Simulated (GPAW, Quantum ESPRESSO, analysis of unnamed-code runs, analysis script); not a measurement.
**Where Ge_Ga puts its levels in GaN (F-43m) (GPAW)**

At which Fermi levels does Ge_Ga in GaN (F-43m) change its charge? Model: a cell of 54 host atoms with 1 Ga taken out and 1 Ge put in.

Main program and level: GPAW 26.7.0; GPAW plane-wave PAW DFT, PBEsol.

## Step 1: The starting structure

The cell holds 54 atoms: 26 Ga, 27 N and 1 Ge. Cell: a = 9.536 Å, b = 9.536 Å, c = 9.536 Å, α = 60.0°, β = 60.0°, γ = 60.0°. It derives from GaN (space group F-43m). Nearest the centre at fractional (0.333, 0.667, 0.667): Ge35 at 0.00 Å, N34 at 1.95 Å, N30 at 1.95 Å, N18 at 1.95 Å, N36 at 1.95 Å, Ga47 at 3.18 Å, Ga23 at 3.18 Å, Ga31 at 3.18 Å.

Coordinates:

```xyz
54
Lattice="0.0000 6.7431 6.7431 6.7431 0.0000 6.7431 6.7431 6.7431 0.0000" Properties=species:S:1:pos:R:3 pbc="T T T"
Ga    0.0000    0.0000    0.0000
N     1.1239    1.1239    1.1239
Ga    2.2477    2.2477    0.0000
N     3.3716    3.3716    1.1239
Ga    4.4954    4.4954    0.0000
N     5.6193    5.6193    1.1239
Ga    2.2477    0.0000    2.2477
N     3.3716    1.1239    3.3716
Ga    4.4954    2.2477    2.2477
N     5.6193    3.3716    3.3716
Ga    6.7431    4.4954    2.2477
N     7.8670    5.6193    3.3716
Ga    4.4954    0.0000    4.4954
N     5.6193    1.1239    5.6193
Ga    6.7431    2.2477    4.4954
N     7.8670    3.3716    5.6193
Ga    8.9908    4.4954    4.4954
N    10.1147    5.6193    5.6193
Ga    0.0000    2.2477    2.2477
N     1.1239    3.3716    3.3716
Ga    2.2477    4.4954    2.2477
N     3.3716    5.6193    3.3716
Ga    4.4954    6.7431    2.2477
N     5.6193    7.8670    3.3716
Ga    2.2477    2.2477    4.4954
N     3.3716    3.3716    5.6193
Ga    4.4954    4.4954    4.4954
N     5.6193    5.6193    5.6193
Ga    6.7431    6.7431    4.4954
N     7.8670    7.8670    5.6193
Ga    4.4954    2.2477    6.7431
N     5.6193    3.3716    7.8670
Ga    6.7431    4.4954    6.7431
N     7.8670    5.6193    7.8670
Ge    8.9908    6.7431    6.7431
N    10.1147    7.8670    7.8670
Ga    0.0000    4.4954    4.4954
N     1.1239    5.6193    5.6193
Ga    2.2477    6.7431    4.4954
N     3.3716    7.8670    5.6193
Ga    4.4954    8.9908    4.4954
N     5.6193   10.1147    5.6193
Ga    2.2477    4.4954    6.7431
N     3.3716    5.6193    7.8670
Ga    4.4954    6.7431    6.7431
N     5.6193    7.8670    7.8670
Ga    6.7431    8.9908    6.7431
N     7.8670   10.1147    7.8670
Ga    4.4954    4.4954    8.9908
N     5.6193    5.6193   10.1147
Ga    6.7431    6.7431    8.9908
N     7.8670    7.8670   10.1147
Ga    8.9908    8.9908    8.9908
N    10.1147   10.1147   10.1147
```

Known beforehand: the electronic dielectric constant, 6.01, and the static one, 10.54, from a response run on this crystal (DFPT, PBEsol, ph.x of Quantum ESPRESSO) at that run's own cell.

The cell's shortest repeat is 9.5 Å.

## Step 2: GPAW: the charge states

Each charge needs its own total energy at its own relaxed structure. GPAW starts from the structures that Quantum ESPRESSO relaxed in the same cell. A uniform background keeps charged cells neutral.

Method: GPAW plane-wave PAW DFT, PBEsol. One state in full; the table below says how the others differ.

run.py reads:

```python
import numpy as np
from ase.io import read, write
from ase.parallel import parprint, world
from gpaw import GPAW, PW
from gpaw import setup_paths
from ase.optimize import BFGS

setup_paths.insert(0, '.')
atoms = read('POSCAR')
calc = GPAW(mode=PW(550),
            xc='PBEsol',
            kpts=[[0.25, 0.25, 0.25]],
            charge=1,
            occupations={'name': 'fermi-dirac', 'width': 0.001},
            nbands=116,
            convergence={'density': 1e-05, 'forces': 0.001},
            maxiter=150,
            symmetry='off',
            txt='gpaw.txt')
atoms.calc = calc
opt = BFGS(atoms, trajectory='relax.traj', logfile='-')
done = opt.run(fmax=0.025, steps=80)
parprint('Converged:', done)
energy = atoms.get_potential_energy()
forces = atoms.get_forces()
parprint(f'Energy: {energy:.6f} eV, largest force {np.linalg.norm(forces, axis=1).max():.4f} eV/A')
calc.write('gs.gpw')
write('final.xyz', atoms)
for s in range(calc.get_number_of_spins()):
    parprint('Levels (eV), spin', s, calc.get_eigenvalues(kpt=0, spin=s)[-16:].round(3))
field = calc.get_electrostatic_potential()
if world.rank == 0:
    np.save('potential.npy', field)
field = calc.get_pseudo_density()
if world.rank == 0:
    np.save('density.npy', field)
```

POSCAR reads:

```
Ga N  Ga N  Ga N  Ga N  Ga N  Ga N  Ga N  Ga N  Ga N  Ga N  Ga N  Ga N  Ga N  Ga N  Ga N  Ga N  Ga N  Ge N  Ga N  Ga N  Ga N  Ga N  Ga N  Ga N  Ga N  Ga N  Ga N 
 1.0000000000000000
     0.0000000000000000    6.7431053181982090    6.7431053181982090
     6.7431053181982090    0.0000000000000000    6.7431053181982090
     6.7431053181982090    6.7431053181982090    0.0000000000000000
 Ga  N   Ga  N   Ga  N   Ga  N   Ga  N   Ga  N   Ga  N   Ga  N   Ga  N   Ga  N   Ga  N   Ga  N   Ga  N   Ga  N   Ga  N   Ga  N   Ga  N   Ge  N   Ga  N   Ga  N   Ga  N   Ga  N   Ga  N   Ga  N   Ga  N   Ga  N   Ga  N  
   1   1   1   1   1   1   1   1   1   1   1   1   1   1   1   1   1   1   1   1   1   1   1   1   1   1   1   1   1   1   1   1   1   1   1   1   1   1   1   1   1   1   1   1   1   1   1   1   1   1   1   1   1   1
Direct
 -0.0005339444999767  0.0009130971710487  0.0007608906166108
  0.0833080407565492  0.0836745982285835  0.0835158049532150
[... 10 atom lines left out ...]
  0.0001462827991646  0.6656591601054038  0.0028887117812693
[... 3 atom lines left out ...]
 -0.0001481413747205  0.6659866380573252  0.6655213286891818
  0.0912397618363826  0.7477966242133290  0.7475033648618425
[... 6 atom lines left out ...]
  0.3318638098961341  0.3335053207424931  0.0028738402988873
[... 3 atom lines left out ...]
  0.3320433369231214  0.3340268464948596  0.6650551262364396
  0.4139071402602349  0.4250375810660926  0.7473600225062905
[... 2 atom lines left out ...]
  0.3323570685171743  0.6657493035446457  0.3330853123375514
  0.4141321487308483  0.7475574219365658  0.4246078145287717
  0.3333774786342364  0.6671518481762204  0.6667402506425032
  0.4139499455642866  0.7480896574207276  0.7472223484924441
[... 10 atom lines left out ...]
  0.6692385032543395  0.3337498996518835  0.6656681883149889
[... 3 atom lines left out ...]
  0.6696421104784377  0.6653064767662344  0.3336134697449496
[... 2 atom lines left out ...]
  0.7499466419772287  0.7508331804784484  0.7502419192379917
```

The run is started by

```sh
> gpaw-setup -f PBEsol Ga Ge N
> OMP_NUM_THREADS=1 mpirun -n 4 gpaw python run.py > stdout
```

Output:

```text
[shortened: banners, details of potentials and solvers, and blank lines are left out]
Input parameters:
  mode=PW(ecut=550.0),
  charge=1,
  convergence={'density': 1e-05, 'forces': 0.001},
  kpts=KPoints(kpts=array([[0.25, 0.25, 0.25]])),
  maxiter=150,
  nbands=116,
  occupations=Occupations(name='fermi-dirac', width=0.001),
  symmetry=Symmetry(point_group=False, time_reversal=False),
  xc=XC(name='PBEsol')
Atoms  # Å, Bohr magnetons
|    | symbol |         x |         y |         z |    initial magnetic moments |
|  0 |     Ga |  0.011288 |  0.001530 |  0.002557 | ( 0.0000,  0.0000,  0.0000) |
[...]
Unit cell  # Å
| periodic |        x |        y |        z |  lengths |    angles |
|      yes | 0.000000 | 6.743105 | 6.743105 | 9.536191 | 60.000000 |
|      yes | 6.743105 | 0.000000 | 6.743105 | 9.536191 | 60.000000 |
|      yes | 6.743105 | 6.743105 | 0.000000 | 9.536191 | 60.000000 |
Number of symmetries: 1
|   | kind |            matrix            |
| 0 |  E   |  1, 0, 0,  0, 1, 0,  0, 0, 1 |
BZ-sampling:
  Number of BZ points: 1
  Number of IBZ points: 1
K-points  # in reciprocal-cell coordinates
|   |                                coordinates |     weight |
| 0 | (  0.25000000,   0.25000000,   0.25000000) | 1.00000000 |
Plane wave coefficients: 17940
Cutoff: 550.0 eV
Spin-components: 1 (collinear spins)
Bands:           116
Projectors:      270
Spin-degeneracy: 2
Datatype:        complex128
Density:
  Valence electrons: 217.0
  Components: 1
  Grid points: [54 54 54]
  Charge: 1.0  # |e|
Potential:
  Grid points: [54 54 54]
species:
  Ga:
    valence: 3
[...]
|iter:   2| | -382.998061 | -1.36 | -0.57 |      |
|iter:   3| | -347.019375 | +0.12 | -0.62 |      |
|iter:   4| | -347.502881 | -1.46 | -1.29 |      |
[...]
|iter:  11| | -347.486311c| -6.58 | -4.31 |      |
|iter:  12| | -347.486312c| -7.17 | -4.88 |      |
|iter:  13| | -347.486311c| -7.54c| -5.02c|      |
|iter:  14| | -347.486311c| -7.89c| -5.36c|-3.46c|
Converged in 14 steps
[...]
Energy contributions relative to reference atoms: (reference = -1470862.272594)
Energy contributions:
  Kinetic:         827.459550
  Coulomb:        -725.363884
  Zero:              0.459425
  External:          0.000000
  Xc:             -450.041401
  Entropy:          -0.000000
[...]
Free energy:    -347.486311
  Extrapolated:   -347.486311
[...]
Fermi level: 6.474
[...]
| band index |      eig [eV] | occ [0-2] |
|          0 |        -9.602 |     2.000 |
[...]
Gap: 2.432 eV
[...]
Forces  # eV/Ang
|        x |        y |        z |
| -0.02527 | -0.00273 | -0.00080 |  # Ga   0
[...]
SCF iterations
|iter     | |      energy | eigst |  dens |force |
[...]
Converged in 8 steps
[...]
Energy contributions relative to reference atoms: (reference = -1470862.272594)
Energy contributions:
  Kinetic:         826.931974
  Coulomb:        -724.848852
  Zero:              0.458788
  External:          0.000000
  Xc:             -450.040816
  Entropy:          -0.000000
[...]
Free energy:    -347.498906
  Extrapolated:   -347.498906
[...]
Fermi level: 6.474
[...]
| band index |      eig [eV] | occ [0-2] |
|          0 |        -9.647 |     2.000 |
[...]
Gap: 2.429 eV
[...]
Forces  # eV/Ang
|        x |        y |        z |
| -0.00737 |  0.00016 |  0.00148 |  # Ga   0
[key lines of the parts left out:]
dipole moment: (-328.726540, -194.347315, -193.736037)  # |e|*Ang
```

Elapsed: 2.6 min, on 4 MPI ranks of Arm Neoverse V1, shared host; peak memory 1.5 GiB; 11 min of CPU time.

The runs, on 4 MPI ranks of Arm Neoverse V1, shared host:

```csv
charge,moment held (μB),k-points,occupations,outcome,force calls,largest force component (eV/Å),time
+1,no spin,"one point at (¼, ¼, ¼)",0.001 eV wide,converged,5,0.011,2.6 min
+1,no spin,2×2×2 shifted by half a step,0.001 eV wide,converged,1,0.091,22 min
0,1,"one point at (¼, ¼, ¼)",0.001 eV wide,converged,5,0.009,5.9 min
0,1,2×2×2 shifted by half a step,0.001 eV wide,converged,1,0.14,23 min
```

## Step 3: Corrections and levels

A charged cell interacts with its periodic copies and the background. The energy of a point charge, screened by the host's static dielectric constant, removes the leading part. The potential at far atoms (Gaussian weight of 0.7 Å), less the host's and less the model's, gives a shift, which enters times the charge.

The host is the defect-free supercell at the same k-points; band edges come from the unit cell, dense mesh. Chemical potentials: Ga (alpha-Ga (Cmce)), Ge (diamond) and N (N2 molecule), in the same program.

GPAW, by state, in eV:

```
charge  moment (μB)  energy over the host, electrons at the valence top  point-charge term  shift at far sites  its spread  correction
    +1            0                                              -2.766              0.232               0.045       0.024       0.277
     0            1                                               0.385              0.000               0.116       0.019       0.000
```

Potentials at atomic sites for charge +1, some of the atoms:

```csv
atom,"distance from the model charge, at the starting site (Å)",potential less the host's (eV),point-charge model (eV)
N30,1.868,-0.530,-0.283
N36,1.875,-0.519,-0.281
Ga47,3.184,0.022,-0.013
Ga51,3.187,0.022,-0.013
Ga5,3.190,0.022,-0.013
Ga23,3.194,0.024,-0.012
N26,3.725,0.076,0.034
N28,3.726,0.078,0.034
N14,3.728,0.076,0.035
N6,3.733,0.076,0.035
Ga45,4.501,0.178,0.078
Ga1,4.507,0.178,0.079
N42,4.896,0.078,0.065
N50,4.898,0.078,0.065
Ga19,5.501,0.137,0.078
Ga37,5.504,0.136,0.078
N10,5.837,0.156,0.081
N44,5.838,0.132,0.096
```

Levels between the charges obtained, the lowest state of each, in eV from the valence top:

| level | corrected | uncorrected |
| --- | --- | --- |
| (+1/0) | 2.874 | 3.151 |

Limit set by the element alone; other compounds of these elements are not counted. Chemical potentials from the elements' reference states: Ga 0.00 eV, N -0.99 eV, Ge 0.00 eV. Formation energy by charge state (Ga-rich; gap 1.77 eV):

| charge | at valence top (eV) | at conduction bottom (eV) | correction included (eV) |
| --- | --- | --- | --- |
| +1 | -0.90 | 0.87 | 0.28 |
| 0 | 1.97 | 1.97 | 0.00 |

```json
{"Fermi level (eV)": "0.00", "lowest formation energy (eV)": "-0.90"}
{"Fermi level (eV)": "0.16", "lowest formation energy (eV)": "-0.74"}
{"Fermi level (eV)": "0.32", "lowest formation energy (eV)": "-0.58"}
{"Fermi level (eV)": "0.48", "lowest formation energy (eV)": "-0.42"}
{"Fermi level (eV)": "0.64", "lowest formation energy (eV)": "-0.26"}
{"Fermi level (eV)": "0.80", "lowest formation energy (eV)": "-0.10"}
{"Fermi level (eV)": "0.97", "lowest formation energy (eV)": "0.06"}
{"Fermi level (eV)": "1.13", "lowest formation energy (eV)": "0.23"}
{"Fermi level (eV)": "1.29", "lowest formation energy (eV)": "0.39"}
{"Fermi level (eV)": "1.45", "lowest formation energy (eV)": "0.55"}
{"Fermi level (eV)": "1.61", "lowest formation energy (eV)": "0.71"}
{"Fermi level (eV)": "1.77", "lowest formation energy (eV)": "0.87"}
```

Limit set by the element alone; other compounds of these elements are not counted. Chemical potentials from the elements' reference states: N 0.00 eV, Ga -0.99 eV, Ge 0.00 eV. Formation energy by charge state (N-rich; gap 1.77 eV):

| charge | at valence top (eV) | at conduction bottom (eV) | correction included (eV) |
| --- | --- | --- | --- |
| +1 | -1.90 | -0.13 | 0.28 |
| 0 | 0.98 | 0.98 | 0.00 |

```tsv
Fermi level (eV)	lowest formation energy (eV)
0.00	-1.90
0.16	-1.74
0.32	-1.57
0.48	-1.41
0.64	-1.25
0.80	-1.09
0.97	-0.93
1.13	-0.77
1.29	-0.61
1.45	-0.45
1.61	-0.29
1.77	-0.13
```

## Step 4: Summary of results

| Item | Value |
| --- | --- |
| gap of the host | 1.77 eV |
| formation energy at charge plus 1, Fermi level at the valence top, the exchanged atoms from their elements | -0.90 eV |

With GPAW, Ge_Ga has no stable level inside the gap between charges 0 and +1 (the lowest state changes at (+1/0) 2.87 eV), in a gap of 1.77 eV. The largest correction, 0.277 eV at charge +1, is 0.232 eV from the point charge and 0.045 eV from the shift. Of the steps between neighbouring charges, (+1/0) (2.87 eV) lies outside the gap. Where such a step puts a carrier into a host band, it costs more at these k-points than at the band edge (no band-filling term is applied), and its value means little; where the carrier stays bound, the too small gap or a large relaxation puts the step outside. At charge 0 the farther half of the atoms holds 42 % of the site moments, so the unpaired carrier is spread over the cell. At charge 0 the highest filled level, taken at these k-points, reaches the height of the host's conduction bottom or passes it, so a bound state there is at best a resonance with the band. At the relaxations' single k-point the defect-free supercell missed the unit cell's energy by 0.08 eV an atom, so the energies were taken again on a 2×2×2 mesh, where forces reach 0.14 eV/Å: the structures are not quite minima there. Under Ga-rich conditions the lowest formation energy of the charges run is negative for Fermi levels from 0.00 to 0.90 eV. Under N-rich conditions the lowest formation energy of the charges run is negative for Fermi levels from 0.00 to 1.77 eV. The foreign element is taken from its own standard phase; compounds that it forms with the host's elements would lower its chemical potential, for oxides and fluorides by several eV, and raise these energies as much, so the negative values may come from the reference alone. Where the chemical potentials rest on the N2 molecule, as in the limit rich in that element, it is taken at 0 K, with no correction of the binding and no zero-point energy. Limits: PBEsol makes the gap too small and tends to spread out bound carriers; force components of up to 0.14 eV/Å remain in a run at the final settings.

[Logs are printed without paths, hosts, clocks, repeated set-up lines and the standing remarks that a program may print on its own settings, such as how far it seeks lower states.]

[Hosts, paths, dates, database ids (printed as entryN), source tags and the programs' standing remarks are cut or masked in the printed files.]

[Where a table of states has a column of steps, it counts the stored structures, which are thinned; the runs took as many ionic steps or more.]

[For some hosts the program warned that the k-mesh of the response run may be too coarse for force constants and the static dielectric constant; such warnings are not shown here.]

[This study's Quantum ESPRESSO runs used version 7.5.]
